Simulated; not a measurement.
## ScOF (P2_1/c):H_i (+1), local modes and isotope shifts

Aim: the vibrational modes that H_i brings to ScOF (P2_1/c) at charge +1. Model: a cell of 48 host atoms with 1 H put in, relaxed beforehand.

Program: an electronic-structure code. Level of theory: plane-wave PAW DFT, LDA; finite-displacement force constants among the atoms nearest to a defect, the others at rest. Results are calculated unless marked as measured.

**1. Starting point**

The cell holds 49 atoms: 16 Sc, 16 O, 16 F and 1 H. Cell: a = 9.350 Å, b = 8.304 Å, c = 9.350 Å, α = 109.8°, β = 114.4°, γ = 108.8°. It derives from ScOF (space group P2_1/c). Nearest the centre at fractional (0.500, 0.426, 0.547): H49 at 0.69 Å, O32 at 0.91 Å, Sc1 at 1.61 Å, O21 at 1.99 Å, F43 at 2.05 Å, O17 at 2.06 Å, Sc7 at 2.28 Å, Sc12 at 2.30 Å. The cell carries charge +1.

The cell's shortest repeat is 8.3 Å.

**2. Vibrational modes, charge +1**

Forces under small displacements give the force constants. A mode that lives on the defect needs only the atoms around it, at up to six displacements each.

The 5 atoms nearest to the defect's light atom are displaced in turn, the others stay at rest.

Contents of phon.qp1/input.yaml:

```yaml
crystal:
  lattice:
    - [-5.9865333, 5.06681569, 5.09065811]
    - [4.1971441, -5.06681569, 5.0671011]
    - [5.9865333, 5.06681569, -5.09065811]
  atoms:
    - { symbol: Sc, position: [0.36702606551, 0.49192080207, 0.5792870447] }
    - { symbol: Sc, position: [0.37546082562, 0.99019966163, 0.08165672446] }
    - { symbol: Sc, position: [0.88073804721, 0.49438192409, 0.08820611858] }
    - { symbol: Sc, position: [0.8826399175, 0.99761726222, 0.58332958859] }
    - { symbol: Sc, position: [0.08959034463, 0.25929993806, 0.13769812294] }
    - { symbol: Sc, position: [0.09083318248, 0.76343851052, 0.64008858009] }
    - { symbol: Sc, position: [0.59290764009, 0.2430228195, 0.65327561171] }
    - { symbol: Sc, position: [0.58976171004, 0.76282938661, 0.13642780315] }
    - { symbol: Sc, position: [0.12048305881, 0.01215429647, 0.41811572767] }
    - { symbol: Sc, position: [0.11854541333, 0.51020254291, 0.91934721166] }
    - { symbol: Sc, position: [0.61852681802, 0.0071146278, 0.92073646584] }
    - { symbol: Sc, position: [0.62710565038, 0.52506990149, 0.40384186581] }
    - { symbol: Sc, position: [0.4049802174, 0.24265459398, 0.86154062249] }
    - { symbol: Sc, position: [0.40421863409, 0.73844253997, 0.35945272633] }
    - { symbol: Sc, position: [0.90584195465, 0.24183262535, 0.3609838969] }
    - { symbol: Sc, position: [0.91135422555, 0.74265611069, 0.8625496217] }
    - { symbol: O, position: [0.38299925313, 0.28222040029, 0.64692970451] }
    - { symbol: O, position: [0.37591430495, 0.77959018147, 0.1457206931] }
    - { symbol: O, position: [0.8782756421, 0.27752713197, 0.14609096593] }
    - { symbol: O, position: [0.87746895591, 0.78264848982, 0.64569010655] }
    - { symbol: O, position: [0.36957217144, 0.47162592319, 0.34991396587] }
    - { symbol: O, position: [0.36409718935, 0.9714246109, 0.85144610222] }
    - { symbol: O, position: [0.86196286054, 0.47217509035, 0.85171496191] }
    - { symbol: O, position: [0.86726262458, 0.97417470793, 0.3494687395] }
    - { symbol: O, position: [0.12079436283, 0.22568997772, 0.35616546979] }
    - { symbol: O, position: [0.11642125708, 0.72077502404, 0.85338284719] }
    - { symbol: O, position: [0.61981537957, 0.22130771876, 0.86220616398] }
    - { symbol: O, position: [0.62092313866, 0.72924830309, 0.35142786764] }
    - { symbol: O, position: [0.13271232548, 0.03258050042, 0.64965194476] }
    - { symbol: O, position: [0.1305411723, 0.52898206451, 0.15047021792] }
    - { symbol: O, position: [0.62960087616, 0.03069702414, 0.15072435608] }
    - { symbol: O, position: [0.62411002902, 0.52151899608, 0.63611674999] }
    - { symbol: F, position: [0.48453668049, 0.29860181822, 0.13079615612] }
    - { symbol: F, position: [0.4811810663, 0.79573792989, 0.6322076641] }
    - { symbol: F, position: [0.98169626724, 0.3003145353, 0.63247039452] }
    - { symbol: F, position: [0.99047826156, 0.80151154707, 0.13471652105] }
    - { symbol: F, position: [0.33206943417, 0.45386836653, 0.93755092351] }
    - { symbol: F, position: [0.3331230227, 0.9477186496, 0.44461190817] }
    - { symbol: F, position: [0.83019907974, 0.45345014342, 0.43491660603] }
    - { symbol: F, position: [0.83073243151, 0.94729020148, 0.93556979077] }
    - { symbol: F, position: [0.01343021067, 0.20418290489, 0.86824071211] }
    - { symbol: F, position: [0.01025163006, 0.70373346923, 0.36892318671] }
    - { symbol: F, position: [0.50519988991, 0.20155970934, 0.37167909548] }
    - { symbol: F, position: [0.51283342303, 0.70096189227, 0.86653143131] }
    - { symbol: F, position: [0.16265588901, 0.04753135326, 0.06015369893] }
    - { symbol: F, position: [0.16132226375, 0.54966076319, 0.56294816843] }
    - { symbol: F, position: [0.66512544464, 0.04388093991, 0.56713270655] }
    - { symbol: F, position: [0.66485028988, 0.55054193085, 0.06369761211] }
    - { symbol: H, position: [0.54176559777, 0.38339058323, 0.51571129405] }
  host:
    repeats: [1, 1, 1]
    atoms:
      - { symbol: Sc, position: [0.3795002, 0.49036002, 0.58164504] }
      - { symbol: Sc, position: [0.3795002, 0.99036002, 0.08164504] }
      # ... 46 more atoms of the perfect host
total_charge: 1
basis:
  ecutwfc: 420
  xc_grid: 2
hamiltonian:
  xc: lda
kpoints:
  mp_grid: { grid: [1, 1, 1] }
scf:
  occupations: { method: fermi_dirac, width: 0.01 }
  max_iter: 80
output: {}
checkpoint:
  read: "../qp1.relax_smeared.run"
  write: "../phon.qp1.run"
  compress: false
  write_wavefunctions: false
  write_every: 100000
phonons:
  supercell: [1, 1, 1]
  displaced_sites: [6, 11, 31, 42, 48]
```

Launch:

```sh
$ dft run input.yaml --threads 4 --pin off --max-ram 7536MiB --backend cpu --events-out ev --progress --plain --runs-dir out
```

Numbers of over 12 decimals in the logs are rounded to 6 here.

Output:

```text
[... repeated set-up lines and file paths are left out, and long positions are rounded to six places ...]
Engine: dft, x86_64-unknown-linux-gnu
Pseudopotentials: kind: paw
Pseudopotential: Sc, paw, valence charge 11, recommended cutoff 420 eV (normal), Sc.paw
Pseudopotential: O, paw, valence charge 6, recommended cutoff 420 eV (normal), O.paw
Pseudopotential: F, paw, valence charge 7, recommended cutoff 420 eV (normal), F.paw
Pseudopotential: H, paw, valence charge 1, recommended cutoff 420 eV (normal), H.paw
Functional definition: SPW92
  exchange = slater_x
  correlation = pw_c
Crystal: 49 atoms, lattice volume = 523.915 Å³
Basis set: ecut = 420 eV, 10199 PW (Γ), exchange–correlation on 128×120×128 points (8 copies of the dense FFT grid, shifted against one another)
Bands: 241, of which v1, the nominal top of the filled ones, is band 192 counted from 1 (191 counted from 0)
Symmetry: 1 space group operations
k-points: 1
Non-local potential: Sc, projectors of the file, l = 0: 3, l = 1: 2, l = 2: 3, l = 3: 1
Non-local potential: O, projectors of the file, l = 0: 2, l = 1: 2, l = 2: 1
Non-local potential: F, projectors of the file, l = 0: 2, l = 1: 2, l = 2: 1
Non-local potential: H, projectors of the file, l = 0: 2, l = 1: 1
PAW form: soft (Blöchl's): semilocal exchange-correlation on the pseudo side does not see the compensation charge
PAW frozen core: Sc, regenerated for the run's functional, and the local potential with it (the file was generated under x = pbe(κ = 0.804, μ = 0.219515), c = pbe(β = 0.066725))
PAW frozen core: O, regenerated for the run's functional, and the local potential with it (the file was generated under x = pbe(κ = 0.804, μ = 0.219515), c = pbe(β = 0.066725))
PAW frozen core: F, regenerated for the run's functional, and the local potential with it (the file was generated under x = pbe(κ = 0.804, μ = 0.219515), c = pbe(β = 0.066725))
PAW one-centre angular grid: Sc, 590 points (default); XC on 64 Gauss nodes
PAW one-centre angular grid: O, 110 points (default); XC on 64 Gauss nodes
PAW one-centre angular grid: F, 110 points (default); XC on 64 Gauss nodes
PAW one-centre angular grid: H, 110 points (default); XC on 64 Gauss nodes
Initial density: read from a saved state, or passed on in memory by an earlier SCF of this step, an earlier step, the calling program or the single point that the run made first
Initial wavefunctions: those read from a saved state, or passed on in memory by an earlier step or the calling program
Functional: x = slater, c = lda
iter 1 solved again at ethr=1.92e-11 eV; its pass at ethr=3.10e-3 eV (dr2=7.39e-8 eV) is discarded
SCF iter   1: F=—  HF=-55134.387358 eV  |F-HF|=—  |Δ(HF+E_count)|=         —  Δρ=3.71e-6  dr2=7.38e-8  ethr=1.92e-11  ⟨swp⟩=3.0  Hψ=680  notcnv=0
preconditioner: auto → Resta (q_TF=auto, 2.591 Å⁻¹)  ε∞=3.9  [insulator: Δε(μ)=4.662 eV  Ē_g=17.722 eV  σ=0.010 eV  W_gap=1.00  n_scr=152 (ndim 8)  ℏωp=30.4 eV  f_vac=0.055  D(μ)=0.00/eV (n_scr^D=0)  ε∞_Penn≈3.9]
SCF iter   2: F=—  HF=-55134.387358 eV  |F-HF|=—  |Δ(HF+E_count)|=   1.06e-8  Δρ=1.84e-6  dr2=2.31e-8  ethr=1.92e-11  ⟨swp⟩=2.0  Hψ=352  notcnv=0
SCF iter   3: F=—  HF=-55134.387358 eV  |F-HF|=—  |Δ(HF+E_count)|=   2.65e-9  Δρ=1.08e-6  dr2=8.64e-9  ethr=6.01e-12  ⟨swp⟩=2.0  Hψ=351  notcnv=0
SCF iter   4: F=—  HF=-55134.387358 eV  |F-HF|=—  |Δ(HF+E_count)|=   1.37e-9  Δρ=1.75e-7  dr2=1.32e-10  ethr=2.25e-12  ⟨swp⟩=2.0  Hψ=368  notcnv=0
SCF iter   5: F=—  HF=-55134.387358 eV  |F-HF|=—  |Δ(HF+E_count)|=  2.18e-11  Δρ=1.59e-7  dr2=1.03e-10  ethr=1.00e-12  ⟨swp⟩=5.0  Hψ=767  notcnv=0
SCF iter   6: F=-55134.387358 eV  HF=-55134.387358 eV  |F-HF|=1.46e-11  |Δ(HF+E_count)|=  2.18e-11  Δρ=2.65e-8  dr2=2.87e-12  ethr=1.00e-12  ⟨swp⟩=3.0  Hψ=757  notcnv=0
SCF 1 converged in 6 iterations: F = -55134.387358 eV  dr2 = 2.87e-12
[...]
SCF 7 converged in 5 iterations: F = -55134.387343 eV  dr2 = 5.74e-13
[...]
SCF 8 converged in 9 iterations: F = -55134.387275 eV  dr2 = 2.40e-12
[...]
SCF 9 converged in 4 iterations: F = -55134.387317 eV  dr2 = 3.81e-12
[...]
SCF 10 converged in 8 iterations: F = -55134.387327 eV  dr2 = 4.53e-12
[...]
SCF 11 converged in 4 iterations: F = -55134.387343 eV  dr2 = 1.00e-12
[...]
SCF 12 converged in 9 iterations: F = -55134.387306 eV  dr2 = 9.50e-13
[...]
SCF 13 converged in 4 iterations: F = -55134.387327 eV  dr2 = 4.50e-13
[...]
SCF 14 converged in 10 iterations: F = -55134.387300 eV  dr2 = 7.77e-13
[...]
SCF 27 converged in 4 iterations: F = -55134.387301 eV  dr2 = 3.32e-12
[...]
SCF 28 converged in 10 iterations: F = -55134.387301 eV  dr2 = 2.24e-12
[...]
SCF 29 converged in 4 iterations: F = -55134.387296 eV  dr2 = 1.66e-12
[...]
SCF 30 converged in 10 iterations: F = -55134.387291 eV  dr2 = 1.62e-12
[...]
SCF 31 converged in 4 iterations: F = -55134.387301 eV  dr2 = 2.47e-12
SCF converged after 6 iterations
Free energy (F): -55134.387358 eV
Harris-Foulkes:  -55134.387358 eV  (|F-HF|=1.46e-11)
Internal energy: -55134.387358 eV  (E = F + TS)
E sigma→0 (E₀):  -55134.387358 eV
Fermi energy:    10.015610 eV
--- Per-component energies (eV) ---
  E_band       = -2723.658426
  E_kinetic    = 10339.458414
  E_local      = -25725.010650  (includes V_loc(G=0)·N_el)
  E_nonlocal   = 3317.246105
  E_hartree    = 9037.993107
  E_xc         = -4107.512989
  E_vxc        = -5229.247157  (∫ρ·V_xc dr)
  E_paw        = -19895.131630  (= ΣΔE_a)
  E_vpaw       = -3502.163549  (= ΣTr[D̂ρ^β])
  E_aug_tail   = 0.072269  (compensation charges beyond the density's cutoff)
  E_ewald      = -28109.743519
  E_core_change = 8.241535  (= ΣΔE_core)
  E_smearing   = -0.000000  (= −TS)
  E_closure    = -0.000000  (closes the sum)
  E_deformation_potential = 18.506442  (in the stress; not in F)
  Σ components = -55134.387358   (vs F -55134.387358, Δ=0.00e0)
--- Forces (eV/Å), atoms counted from 1 ---
  atom   1  Sc     0.00127308     0.00152062     0.00091717
  atom   2  Sc     0.00139477     0.00172500     0.00007425
  [... 4 atoms left out ...]
  atom   7  Sc     0.00141031    -0.00021541    -0.00004501
  [... 4 atoms left out ...]
  atom  12  Sc    -0.00014546     0.00093761    -0.00202638
  [... 4 atoms left out ...]
  atom  17  O     -0.00021579    -0.00114910    -0.00096455
  [... 3 atoms left out ...]
  atom  21  O     -0.00004513     0.00217776    -0.00103038
  [... 3 atoms left out ...]
  atom  25  O      0.00063493     0.00025351    -0.00085481
  [... 6 atoms left out ...]
  atom  32  O      0.00515106    -0.00062831     0.00411271
  [... 1 atom left out ...]
  atom  34  F      0.00055416     0.00038973    -0.00073828
  [... 8 atoms left out ...]
  atom  43  F     -0.00016079    -0.00097220     0.00087345
  [... 5 atoms left out ...]
  atom  49  H     -0.00828231    -0.00321729    -0.00438424
  max |Σ_I F_I| component: 2.26e-8 eV/Å
--- Band table (eV) ---
  k-point 0: bands = ["-39.0081", "-38.9366", "-38.9250", "-38.8977", [... 233 left out ...] "14.3559", "14.3925", "14.4427", "14.4935"]
--- Phonons: 30 displaced members + reference (amplitude 0.0025 Å, Σ member SCF iterations 201) ---
  symmetry images taken by strict's conditions (phonons.symmetry_images: auto; settled by no image being taken that strict refuses)
  force constants formed among 5 of 49 sites (Sc 6, Sc 11, O 31, F 42, H 48); the other 44 at rest. The modes move the named sites alone.
  the frequencies, the zero-point energy and the sums are of the block with the acoustic sum rule laid on its rows. Row sums over every site: 3.1e-4 eV/Å² at the most
  transpose residual: 3.1e-4 eV/Å²
  largest component of a force at the reference: 8.3e-3 eV/Å on a named site, 2.2e-3 eV/Å on a site at rest
  frequencies among the named sites at Γ of the cell (cm⁻¹): 183.83 212.12 256.41 283.90 311.21 314.53 329.09 348.88 362.72 402.55 463.23 510.33 853.48 1526.24 2953.93
  unstable modes among the named sites: 0
  frequencies as built, with no sum rule (cm⁻¹): 183.83 212.12 256.41 283.90 311.21 314.53 329.09 348.88 362.72 402.55 463.23 510.32 853.49 1526.25 2953.93
  zero-point energy: 0.577299 eV/cell   skipped modes (ω ≤ 0): 0
  not written: the harmonic force-constant file, the file of eigenvectors (these modes' are written with the force constants), the density of states and the dispersion, which are of every site
```

Run time: 42 s. Hardware: 4 threads of Intel Xeon 6975P-C (Granite Rapids), shared host; peak memory 0.78 GiB.

Frequencies (cm⁻¹): 184, 212, 256, 284, 311, 315, 329, 349, 363, 403, 463, 510, 853, 1526, 2954.

The highest modes, neighbours within 0.3 cm⁻¹ together, with the atoms that hold the largest share of the mass-weighted motion:

```tsv
mode (cm⁻¹)	modes	mostly on	share
2954	1	H49	0.93
1526	1	H49	0.99
853	1	H49	0.90
510	1	O32	0.53
463	1	O32	0.74
403	1	O32	0.85
363	1	Sc12	0.77
349	1	Sc7	0.85
329	1	2 Sc atoms	0.88
315	1	2 Sc atoms	0.97
311	1	2 Sc atoms	0.98
284	1	2 Sc atoms	0.60
```

Displacements in the mode at 2954 cm⁻¹, the longest set to 1:

```tsv
atom	x	y	z
H49	0.79	0.31	0.53
O32	-0.05	-0.02	-0.03
```

The same force constants with one atom's mass changed (harmonic; one of equivalent atoms and modes; a selection: the three modes with most weight on each atom were tried, and rows pass where the shift fits the atom's share). 0.113 u is the muon, whose zero-point motion makes the harmonic value poor.

```tsv
atom	mass (u)	new mass (u)	mode (cm⁻¹)	with the new mass (cm⁻¹)	old over new
H49	1.008	0.113	2954	8547	0.346
H49	1.008	0.113	1526	4522	0.337
H49	1.008	2.014	2954	2159	1.368
H49	1.008	2.014	1526	1088	1.403
H49	1.008	2.014	854	642	1.330
H49	1.008	3.016	2954	1821	1.622
H49	1.008	3.016	1526	896	1.704
H49	1.008	3.016	854	570	1.498
O32	15.999	17.999	510	496	1.029
O32	15.999	17.999	463	443	1.046
O32	15.999	17.999	403	384	1.049
```

**3. Summary of results**

| Quantity | Value |
| --- | --- |
| atoms displaced | 5 |
| highest modes | 2954, 1526, 853, 510 cm⁻¹ |
| highest mode lies on | H49, share 0.93 |

**Reading.** The highest mode among the displaced atoms lies at 2954 cm⁻¹, with a share of 0.93 on H49. More than 3 % above the host's highest zone-centre mode (740 cm⁻¹, from a linear-response run of the host's unit cell, which may be at another functional or a lower cutoff, so it is good to some per cent) lie 2954 cm⁻¹ (H49), 1526 cm⁻¹ (H49), 853 cm⁻¹ (H49). A mode above the host's spectrum can't spread into the crystal, and holding atoms can only lower the highest mode, so that one is local unless the host has higher modes off the zone centre. In the relaxed cell the nearest neighbours of H49 are O32 at 1.01 Å, F43 at 1.46 Å and Sc12 at 2.01 Å. Deuterium moves the 2954 cm⁻¹ mode to 2159 cm⁻¹, a ratio of 1.368 against √2 = 1.414 for a hydrogen on a fixed wall. These values are harmonic: anharmonicity lowers a free stretch of hydrogen by some per cent, and for hydrogen in a short hydrogen bond or a bridge it is much larger. Limits: harmonic modes at zero temperature, the far atoms held, one cell of 49 atoms sampled at the zone centre, and LDA's own bond lengths, which move frequencies by a few per cent.

[Logs are printed without paths, hosts, clocks, repeated set-up lines and the standing remarks that a program may print on its own settings, such as how far it seeks lower states.]

[Hosts, paths, dates, database ids (printed as entryN), source tags and the programs' standing remarks are cut or masked in the printed files.]

[For some hosts the program warned that the k-mesh of the response run may be too coarse for force constants and the static dielectric constant; such warnings are not shown here.]
